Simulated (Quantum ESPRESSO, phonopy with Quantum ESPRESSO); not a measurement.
# SiC (Moissanite 3C): linear response and finite displacements

Wanted: force constants of SiC (Moissanite 3C) by two methods.

Program: Quantum ESPRESSO 7.5. Level of theory: DFT LDA, scalar-relativistic, plane waves, PseudoDojo norm-conserving pseudopotentials. Results are calculated unless marked as measured.

The experiments to compare with:

For SiC, 3C polytype (zincblende) (single crystals from silicon oxide and carbon black reaction at 2800 K, annealed in air), “On melting of silicon carbide under pressure” (2012, arxiv:1210.3244) quotes earlier work: lattice constant a (a of cubic 3C-SiC starting crystals) 4.357 Å [Starting-material characterisation; no method, uncertainty or temperature given].

For SiC, 3C (beta, cubic zinc blende) (literature average; scatter up to 0.2), “Infrared properties of SiC particles” (1999, arxiv:astro-ph/9903031) quotes earlier work: ε∞ (high-frequency dielectric constant) 6.49 [average of published experimental values; polytype label garbled in the row, 3C inferred …].

“Non-Destructive Mechanical Characterization of Sic Fibers by Raman Spectroscopy” (2007, arxiv:cond-mat/0701342) reports for SiC, beta-SiC (3C, zinc blende), by micro-Raman backscattering, 514.5 nm (near-stoichiometric polycrystalline SiC fibers (Hi-S, SA, Sylramic; C/Si below 1.1), cross sections, 300 K): Raman mode (TO at Gamma (degenerate TO1/TO2), approximate peak position) about 796 cm⁻¹ [polymer-derived SiC fibers with excess carbon and stacking disorder; satellite line near …].

For SiC, 3C (zinc blende) (high-purity CVD 3C-SiC wafer, 292 K), “Optical properties of silicon carbide for astrophysical applications I. New laboratory infrared reflectance spectra and optical constants” (2008, arxiv:0803.1210) gives, by FTIR reflectance, classical dispersion analysis: infrared mode (TO at Gamma) about 797.5 cm⁻¹ [TO position from reflectance band and dispersion fit; imperfect surface polish].

This is a report of a sequence of runs, with most program output left out.

**1. Set-up**

Symmetry: F-43m, No. 216, cubic system. The conventional cell has a = 4.358 Å, b = 4.358 Å, c = 4.358 Å, α = 90.00°, β = 90.00°, γ = 90.00°. Nearest to Si lie 4 C at 1.89 Å. C has 4 Si at 1.89 Å nearest. Farther neighbours are not listed.

**2. A first look**

Before anything dear is run, a loose run with smearing shows whether this is a metal and how far the cell is from rest.

The input, probe.in:

```
&control
   calculation = 'scf'
   prefix = 'x'
   outdir = './tmp'
   pseudo_dir = './pseudo'
   tprnfor = .true.
   tstress = .true.
   verbosity = 'high'
/
&system
   ibrav = 0
   nat = 2
   ntyp = 2
   ecutwfc = 82.0
   occupations = 'smearing'
   smearing = 'gaussian'
   degauss = 0.01
/
&electrons
   conv_thr = 1.0d-07
   mixing_beta = 0.7
   electron_maxstep = 100
/
ATOMIC_SPECIES
 Si     28.0850  Si.upf
 C      12.0110  C.upf
CELL_PARAMETERS angstrom
    -2.179000000    0.000000000    2.179000000
     0.000000000    2.179000000    2.179000000
    -2.179000000    2.179000000    0.000000000
ATOMIC_POSITIONS crystal
 Si     0.000000000   0.000000000   0.000000000
 C      0.250000000   0.250000000   0.250000000
K_POINTS automatic
 8 8 8 0 0 0
```

On the command line:

```bash
OMP_NUM_THREADS=1 mpirun -n 4 pw.x -nk 4 -in probe.in > probe.out
```

Elapsed: 2.7 s, on 4 MPI ranks of Arm Neoverse V1, shared host; 11 s of CPU time.

This step gave:

```yaml
volume_per_atom: 10.35 Å³
pressure: -4.953 GPa
gap_on_the_k_mesh: 1.328 eV
```

A gap of 1.3 eV opens on this mesh, so the crystal is taken as an insulator; the start stands at -5.0 GPa.

**3. Relaxation**

The relaxation runs at a cutoff a fifth above that of the response, since stress converges more slowly with the basis than frequencies do. Forces and stress are brought to rest with tight thresholds.

The input, relax.in:

```
&control
   calculation = 'vc-relax'
   prefix = 'x'
   outdir = './tmp'
   pseudo_dir = './pseudo'
   tprnfor = .true.
   tstress = .true.
   forc_conv_thr = 2.0d-05
   etot_conv_thr = 1.0d-07
   nstep = 40
/
&system
   ibrav = 0
   nat = 2
   ntyp = 2
   ecutwfc = 98
   occupations = 'fixed'
   nbnd = 6
/
&electrons
   conv_thr = 1.0d-11
   mixing_beta = 0.7
   electron_maxstep = 100
/
&ions
/
&cell
   press_conv_thr = 0.2
/
ATOMIC_SPECIES
 Si     28.0850  Si.upf
 C      12.0110  C.upf
CELL_PARAMETERS angstrom
    -2.179000000    0.000000000    2.179000000
     0.000000000    2.179000000    2.179000000
    -2.179000000    2.179000000    0.000000000
ATOMIC_POSITIONS crystal
 Si     0.000000000   0.000000000   0.000000000
 C      0.250000000   0.250000000   0.250000000
K_POINTS automatic
 10 10 10 0 0 0
```

On the command line:

```bash
OMP_NUM_THREADS=1 mpirun -n 4 pw.x -nk 4 -in relax.in > relax.out
```

Wall time 22 s (4 MPI ranks).

Relaxation path:

```csv
step,energy less that of the first step (eV),largest force (eV/Å),pressure (GPa),volume (Å³)
1,0.0000,0.0000,-4.89,20.69
2,-0.0070,0.0000,0.61,20.18
3,-0.0071,0.0000,-0.02,20.24
4,-0.0071,0.0000,0.00,20.23
5,-0.0071,0.0000,0.00,20.23
```

```csv
"conventional cell, symmetrised",before,after,change
a (Å),4.358,4.326,-0.7 %
b (Å),4.358,4.326,-0.7 %
c (Å),4.358,4.326,-0.7 %
volume (Å³/atom),10.35,10.12,-2.2 %
```

The relaxed structure:

```
CELL_PARAMETERS angstrom
-2.16279 0.00000 2.16279
0.00000 2.16279 2.16279
-2.16279 2.16279 0.00000
ATOMIC_POSITIONS crystal
Si 0.00000 0.00000 0.00000
C 0.25000 0.25000 0.25000
```

The last row of the table of steps is pw.x's closing run on a basis chosen anew for the final cell, so its energy can jump.

Numbers from this step:

- volume per atom: 10.12 Å³
- pressure: 0.004 GPa
- gap on the k-mesh: 1.311 eV

The volume changes by -2.2 % from the cell with which this run began.

**4. Ground state**

The response is built on this ground state, so it is converged far tighter than an energy would need. With a gap, occupations are fixed, which also allows the response to an electric field.

The input, scf.in:

```
&control
   calculation = 'scf'
   prefix = 'x'
   outdir = './tmp'
   pseudo_dir = './pseudo'
   tprnfor = .true.
   tstress = .true.
/
&system
   ibrav = 0
   nat = 2
   ntyp = 2
   ecutwfc = 82.0
   occupations = 'fixed'
   nbnd = 6
/
&electrons
   conv_thr = 1.0d-12
   mixing_beta = 0.7
   electron_maxstep = 100
/
ATOMIC_SPECIES
 Si     28.0850  Si.upf
 C      12.0110  C.upf
CELL_PARAMETERS angstrom
    -2.162793328    0.000000000    2.162793328
     0.000000000    2.162793328    2.162793328
    -2.162793328    2.162793328    0.000000000
ATOMIC_POSITIONS crystal
 Si     0.000000000   0.000000000   0.000000000
 C      0.250000000   0.250000000   0.250000000
K_POINTS automatic
 10 10 10 0 0 0
```

On the command line:

```bash
OMP_NUM_THREADS=1 mpirun -n 4 pw.x -nk 4 -in scf.in > scf.out
```

Wall time 5.5 s (4 MPI ranks); 22 s of CPU time.

Numbers from this step:

```yaml
pressure: -0.06900 GPa
gap_on_the_k_mesh: 1.310 eV
```

The cell stands at -0.069 GPa, close enough for phonons.

**5. Linear response on the mesh**

Linear response treats each wavevector in the unit cell, with no supercell; the 2×2×2 mesh fixes the range of the force constants to be had.

The input, ph.in:

```
phonons
&inputph
   prefix = 'x'
   outdir = './tmp'
   fildyn = 'x.dyn'
   tr2_ph = 1.0d-18
   epsil = .true.
   ldisp = .true.
   nq1 = 2
   nq2 = 2
   nq3 = 2
/
```

On the command line:

```bash
OMP_NUM_THREADS=1 mpirun -n 4 ph.x -nk 4 -in ph.in > ph.out
```

Wall time 2.8 min (4 MPI ranks).

Numbers from this step:

- miss of the charge sum rule: 0.007370 e
- largest acoustic frequency at the zone centre before the sum rule: 1.01 cm⁻¹
- highest optical zone-centre mode (no LO-TO term): 798.1 cm⁻¹
- lowest optical zone-centre mode: 798.1 cm⁻¹
- mean high-frequency dielectric constant: 6.908
- largest Born charge in size (third of the trace): 2.728 e
- lowest mode on the q mesh (acoustic ones at the zone centre apart): 260.5 cm⁻¹

Frequencies (cm⁻¹) at each irreducible wavevector; negative means imaginary. Frequencies by wavevector:

```csv
q (fractions),star,mode 1,mode 2,mode 3,mode 4,mode 5,mode 6
0 0 0,1,1.01,1.01,1.01,798.1,798.1,798.1
0 0 -0.5,4,260.5,260.5,615.6,772.8,772.8,841.8
0 -0.5 -0.5,3,366.3,366.3,634.7,768.7,768.7,830.5
```

Born charge (rows field, columns displacement), before the sum rule (e), principal values of the symmetric part by kind of site:

```csv
atom,atoms with these values,low,middle,high,mean
Si1,1,2.72,2.72,2.72,2.72
C2,1,-2.73,-2.73,-2.73,-2.73
```

In full for C2:

```
-2.73  0.00  0.00
 0.00 -2.73  0.00
 0.00  0.00 -2.73
```

High-frequency dielectric tensor:

```
6.91 0.00 0.00
0.00 6.91 0.00
0.00 0.00 6.91
```

The acoustic modes at Γ come out as far as 1.0 cm⁻¹ from zero, where they should vanish, a small numerical error; the Born charges miss their sum rule by 0.0074 e, which is good.

**6. Fourier transform to real space**

The dynamical matrices of the mesh are Fourier-transformed to force constants in real space, after the long-range dipole part is taken out.

The input, q2r.in:

```
&input
   fildyn = 'x.dyn'
   zasr = 'simple'
   flfrc = 'x.fc'
/
```

On the command line:

```bash
q2r.x < q2r.in > q2r.out
```

It took 0.45 s on 1 thread.

**7. Interpolated phonon bands**

From the force constants any wavevector is cheap; points of the mesh come back as solved, but for the sum rule and, in polar crystals, the LO-TO term at Γ; the rest is interpolation.

The input, matdyn.in:

```
&input
   asr = 'simple'
   flfrc = 'x.fc'
   flfrq = 'x.freq'
   flvec = 'x.modes'
   q_in_band_form = .true.
   q_in_cryst_coord = .true.
/
8
  0.0000000   0.0000000   0.0000000  12  ! GAMMA
  0.0000000   0.5000000   0.5000000  12  ! X
 -0.0000000   0.6250000   0.3750000   1  ! U
 -0.3750000   0.3750000  -0.0000000  12  ! K
  0.0000000   0.0000000   0.0000000  12  ! GAMMA
 -0.0000000   0.5000000  -0.0000000  12  ! L
 -0.2500000   0.5000000   0.2500000  12  ! W
  0.0000000   0.5000000   0.5000000   1  ! X
```

On the command line:

```bash
matdyn.x -in matdyn.in > matdyn.out
```

Run time: 0.46 s. Hardware: 1 thread.

This step gave:

- lowest frequency on the path: 0 cm⁻¹

Matdyn.x, sum rule simple. The phonon branches at the labelled points (cm⁻¹):

```csv
point,branch 1,branch 2,branch 3,branch 4,branch 5,branch 6
Γ,0,0,0,798,798,973
halfway,253,253,409,782,782,922
X,366,366,635,769,769,830
halfway,360,400,618,768,772,825
U,341,466,575,768,776,816
jump to K,341,466,575,768,776,816
halfway,207,311,426,783,789,899
Γ,0,0,0,798,798,973
halfway,182,182,403,786,786,925
L,260,260,616,773,773,842
halfway,311,399,580,772,783,819
W,393,468,551,770,779,807
halfway,379,407,603,769,774,819
X,366,366,635,769,769,830
```

All branches are real along the path.

**8. Sums over the zone**

Sums over the zone need many more wavevectors than were solved, so the interpolation is sampled on a dense mesh.

The input, matdyn.in:

```
&input
   asr = 'simple'
   flfrc = 'x.fc'
   dos = .true.
   fldos = 'x.dos'
   nk1 = 18
   nk2 = 18
   nk3 = 18
   deltaE = 1.0
/
```

On the command line:

```bash
matdyn.x -in matdyn.in > matdyn.out
```

Elapsed: 13 s, on 1 thread.

Read from the output:

```yaml
share_of_modes_beyond_3i_cm_minus1_on_the_dense_interpolated_mesh: 0
```

The phonon density of states has structure finer than the step of the table below, so its rows give means over 25 cm⁻¹, whole bins alone (the curve runs from 0 to 972 cm⁻¹). Peaks (cm⁻¹: height): total 774.0: 0.114, 816.0: 0.0220; C 774.0: 0.0906, 816.0: 0.0197; Si 360.0: 0.00891, 558.0: 0.0118, 774.0: 0.0231, 786.0: 0.0207.

Tetrahedra. Table of phonon density of states by wavenumber; means over each step; values in 1/cm⁻¹/cell:

```csv
wavenumber (cm⁻¹),total,C,Si
25,1.5e-5,4.2e-6,1.1e-5
50,1.1e-4,3.1e-5,7.4e-5
75,2.8e-4,8.1e-5,1.9e-4
100,5.9e-4,1.7e-4,4.1e-4
125,9.4e-4,2.7e-4,6.7e-4
150,0.00141,4.0e-4,0.00100
175,0.00206,5.8e-4,0.00148
200,0.00293,8.1e-4,0.00213
225,0.00418,0.00111,0.00307
250,0.00645,0.00165,0.00479
275,0.00937,0.00231,0.00706
300,0.00990,0.00230,0.00760
325,0.0104,0.00224,0.00811
350,0.0108,0.00214,0.00865
375,0.00837,0.00158,0.00679
400,0.00579,0.00112,0.00467
425,0.00583,0.00110,0.00473
450,0.00607,0.00112,0.00495
475,0.00420,7.9e-4,0.00341
500,0.00273,5.2e-4,0.00221
525,0.00421,6.4e-4,0.00357
550,0.00971,7.8e-4,0.00892
575,0.00933,5.5e-4,0.00878
600,0.00380,1.6e-4,0.00364
625,6.2e-4,1.8e-5,6.0e-4
650,0,0,0
675,0,0,0
700,0,0,0
725,0,0,0
750,2.2e-4,1.9e-4,3.8e-5
775,0.0662,0.0525,0.0137
800,0.0162,0.0125,0.00369
825,0.0154,0.0142,0.00125
850,0.00827,0.00743,8.4e-4
875,0.00514,0.00428,8.6e-4
900,0.00385,0.00302,8.3e-4
925,0.00288,0.00216,7.3e-4
950,0.00187,0.00135,5.2e-4
```

**9. Modes with the sum rule**

A rigid shift of the crystal must cost nothing, but grids and finite bases break this; the acoustic sum rule is imposed before the matrix is diagonalised again. With Born charges the intensities follow, and the static dielectric tensor.

The input, dynmat.in:

```
&input
   fildyn = 'x.dyn1'
   asr = 'simple'
   fileig = 'dynmat.eig'
   lperm = .true.
/
```

On the command line:

```bash
dynmat.x -in dynmat.in > dynmat.out
```

Wall time 0.45 s (1 thread).

Read from the output:

| Property | Result |
| --- | --- |
| mean static dielectric constant | 10.27 |

Unit eigenvectors of the mass-weighted matrix after the sum rule; no LO-TO term. Modes at Γ, with each element's share of the kinetic energy:

```csv
mode,frequency (cm⁻¹),symmetry,Si %,C %
1,0.0,acoustic,70,30
2,0.0,acoustic,70,30
3,0.0,acoustic,70,30
4,798.1,T2,30,70
5,798.1,T2,30,70
6,798.1,T2,30,70
```

Displacements in mode 5 (798.1 cm⁻¹), the largest set to 1:
```
Si1 -0.43  0.00  0.00
C2   1.00  0.00  0.00
```

Degenerate modes summed, no LO-TO term. Infrared lines, with heights relative to the strongest:

```csv
position (cm⁻¹),lines merged,label,"IR intensity, relative"
798,3,T2,100
```

Static dielectric tensor (ions relaxed, fixed cell):

```
10.27  0.00  0.00
 0.00 10.27  0.00
 0.00  0.00 10.27
```

The rule moves no optical mode by more than 0.1 cm⁻¹.

**10. Sum rules set otherwise (asr no)**

Without the rule the raw error of the acoustic modes shows.

The input, dynmat.in:

```
&input
   fildyn = 'x.dyn1'
   asr = 'no'
   fileig = 'dynmat.eig'
   lperm = .true.
/
```

On the command line:

```bash
dynmat.x -in dynmat.in > dynmat.out
```

Run time: 0.45 s. Hardware: 1 thread.

This step gave:

```yaml
mean_static_dielectric_constant: 10.28
```

Zone-centre frequencies as printed; negative means imaginary. Modes:

```csv
mode,frequency (cm⁻¹)
1,1.01
2,1.01
3,1.01
4,798.1
5,798.1
6,798.1
```

Against the first rule no mode moves by more than 1.1 cm⁻¹.

**11. Sum rules set otherwise: a sum rule for molecules or wires on a crystal**

This rule also removes rotations, which suits molecules and not a crystal; it is tried to see the harm.

The input, dynmat.in:

```
&input
   fildyn = 'x.dyn1'
   asr = 'zero-dim'
   fileig = 'dynmat.eig'
   lperm = .true.
/
```

On the command line:

```bash
dynmat.x -in dynmat.in > dynmat.out
```

It took 0.45 s on 1 thread.

The run ended normally, but on settings that are not sound.

The fault: a sum rule for molecules or wires on a crystal; 2 optical modes are projected out to zero frequency, as if they were rotations, and the static dielectric tensor is spoilt.

For a crystal the rule has to be 'simple' or 'crystal'.

Zone-centre frequencies as printed; negative means imaginary. Modes:

```csv
mode,frequency (cm⁻¹)
1,0
2,0
3,0
4,0
5,0
6,798.1
```

**12. Modes along a direction of q (1 0 0)**

A longitudinal polar mode sets up a macroscopic field that stiffens it; the term hangs on the direction from which q goes to zero.

The input, dynmat.in:

```
&input
   fildyn = 'x.dyn1'
   asr = 'simple'
   fileig = 'dynmat.eig'
   q(1) = 1.0
   q(2) = 0.0
   q(3) = 0.0
/
```

On the command line:

```bash
dynmat.x -in dynmat.in > dynmat.out
```

It took 0.45 s on 1 thread.

Numbers from this step:

| Quantity | Value |
| --- | --- |
| highest mode moved by the LO-TO term | 973.4 cm⁻¹ |

Zone-centre frequencies as printed; negative means imaginary. Modes:

```csv
mode,frequency (cm⁻¹)
1,0
2,0
3,0
4,798.1
5,798.1
6,973.4
```

The field moves one mode, from 798 to 973 cm⁻¹; the others stay.

**13. The dispersion under another sum rule (asr crystal)**

The sum rule corrects the force constants themselves, so it can shift branches at any wavevector, low ones most.

The input, matdyn.in:

```
&input
   asr = 'crystal'
   flfrc = 'x.fc'
   flfrq = 'x.freq'
   flvec = 'x.modes'
   q_in_band_form = .true.
   q_in_cryst_coord = .true.
/
8
  0.0000000   0.0000000   0.0000000   8  ! GAMMA
  0.0000000   0.5000000   0.5000000   8  ! X
 -0.0000000   0.6250000   0.3750000   1  ! U
 -0.3750000   0.3750000  -0.0000000   8  ! K
  0.0000000   0.0000000   0.0000000   8  ! GAMMA
 -0.0000000   0.5000000  -0.0000000   8  ! L
 -0.2500000   0.5000000   0.2500000   8  ! W
  0.0000000   0.5000000   0.5000000   1  ! X
```

On the command line:

```bash
matdyn.x -in matdyn.in > matdyn.out
```

Run time: 0.46 s. Hardware: 1 thread.

At the labelled points the branches move by no more than 0.1 cm⁻¹.

**14. A changed mass**

Force constants don't depend on the masses, so an isotope effect costs no new response.

The input, matdyn.in:

```
&input
   asr = 'simple'
   flfrc = 'x.fc'
   flfrq = 'x.freq'
   flvec = 'x.modes'
   q_in_band_form = .true.
   q_in_cryst_coord = .true.
   amass(1) = 28.085
   amass(2) = 24.022
/
8
  0.0000000   0.0000000   0.0000000   8  ! GAMMA
  0.0000000   0.5000000   0.5000000   8  ! X
 -0.0000000   0.6250000   0.3750000   1  ! U
 -0.3750000   0.3750000  -0.0000000   8  ! K
  0.0000000   0.0000000   0.0000000   8  ! GAMMA
 -0.0000000   0.5000000  -0.0000000   8  ! L
 -0.2500000   0.5000000   0.2500000   8  ! W
  0.0000000   0.5000000   0.5000000   1  ! X
```

On the command line:

```bash
matdyn.x -in matdyn.in > matdyn.out
```

The job ended after 0.46 s (1 thread).

Matdyn.x, sum rule simple. Phonon branches along the path, in cm⁻¹:

```csv
point,branch 1,branch 2,branch 3,branch 4,branch 5,branch 6
Γ,0,0,0,643,643,785
halfway,225,225,359,622,622,743
X,334,334,587,596,596,635
halfway,328,366,570,594,597,634
U,308,427,541,573,602,639
jump to K,308,427,541,573,602,639
halfway,182,277,375,628,632,716
Γ,0,0,0,643,643,785
halfway,160,160,356,631,631,740
L,231,231,595,616,617,617
halfway,278,356,559,587,614,633
W,366,409,544,551,613,631
halfway,349,368,563,578,608,632
X,334,334,587,596,596,635
```

The top of the path falls from 973 to 785 cm⁻¹, a ratio of 0.81; a mode of that atom alone would give 0.71.

**15. Forces on displaced supercells**

Forces on all atoms of a supercell with one atom moved give a row of the force constants; symmetry keeps the number of cells small.

phonopy's generate_displacements, with the cell and distance of the script printed below, gave the displaced supercells; each was written as a pw.x input.

The input, disp-001.in:

```
&control
   calculation = 'scf'
   prefix = 'x'
   outdir = './tmp'
   pseudo_dir = './pseudo'
   tprnfor = .true.
/
&system
   ibrav = 0
   nat = 16
   ntyp = 2
   ecutwfc = 82.0
   occupations = 'fixed'
   nbnd = 34
/
&electrons
   conv_thr = 1.0d-10
   mixing_beta = 0.7
   electron_maxstep = 100
/
ATOMIC_SPECIES
 Si     28.0850  Si.upf
 C      12.0110  C.upf
CELL_PARAMETERS angstrom
    -4.325586656    0.000000000    4.325586656
     0.000000000    4.325586656    4.325586656
    -4.325586656    4.325586656    0.000000000
ATOMIC_POSITIONS crystal
 Si     0.004904122   0.000000000   0.000000000
 Si     0.500000000   0.000000000   0.000000000
 Si     0.000000000   0.500000000   0.000000000
 Si     0.500000000   0.500000000   0.000000000
 Si     0.000000000   0.000000000   0.500000000
 Si     0.500000000   0.000000000   0.500000000
 Si     0.000000000   0.500000000   0.500000000
 Si     0.500000000   0.500000000   0.500000000
 C      0.125000000   0.125000000   0.125000000
 C      0.625000000   0.125000000   0.125000000
 C      0.125000000   0.625000000   0.125000000
 C      0.625000000   0.625000000   0.125000000
 C      0.125000000   0.125000000   0.625000000
 C      0.625000000   0.125000000   0.625000000
 C      0.125000000   0.625000000   0.625000000
 C      0.625000000   0.625000000   0.625000000
K_POINTS automatic
 5 5 5 0 0 0
```

On the command line:

```bash
OMP_NUM_THREADS=1 pw.x -in disp-001.in > disp-001.out
```

Wall time 13 min (1 thread).

Numbers from this step:

| Property | Result |
| --- | --- |
| gap on the k-mesh | 1.252 eV |

**16. Displaced cells**

disp-002.in, as its differences from disp-001.in of step 15:

```diff
@@ -28,3 +28,3 @@
 ATOMIC_POSITIONS crystal
- Si     0.004904122   0.000000000   0.000000000
+ Si     0.000000000   0.000000000   0.000000000
  Si     0.500000000   0.000000000   0.000000000
@@ -36,3 +36,3 @@
  Si     0.500000000   0.500000000   0.500000000
- C      0.125000000   0.125000000   0.125000000
+ C      0.129904122   0.125000000   0.125000000
  C      0.625000000   0.125000000   0.125000000
```

On the command line:

```bash
OMP_NUM_THREADS=1 pw.x -in disp-002.in > disp-002.out
```

It took 13 min on 1 thread.

Numbers from this step:

```
gap on the k-mesh : 1.292 eV
```

(Part 1 of 2 ends here.)

[Host names and launcher messages were left out of these logs when they were recorded.]

[Logs are printed without paths, hosts, clocks, repeated set-up lines and the standing remarks that a program may print on its own settings, such as how far it seeks lower states.]

[Hosts, paths, dates, database ids (printed as entryN), source tags and the programs' standing remarks are cut or masked in the printed files.]
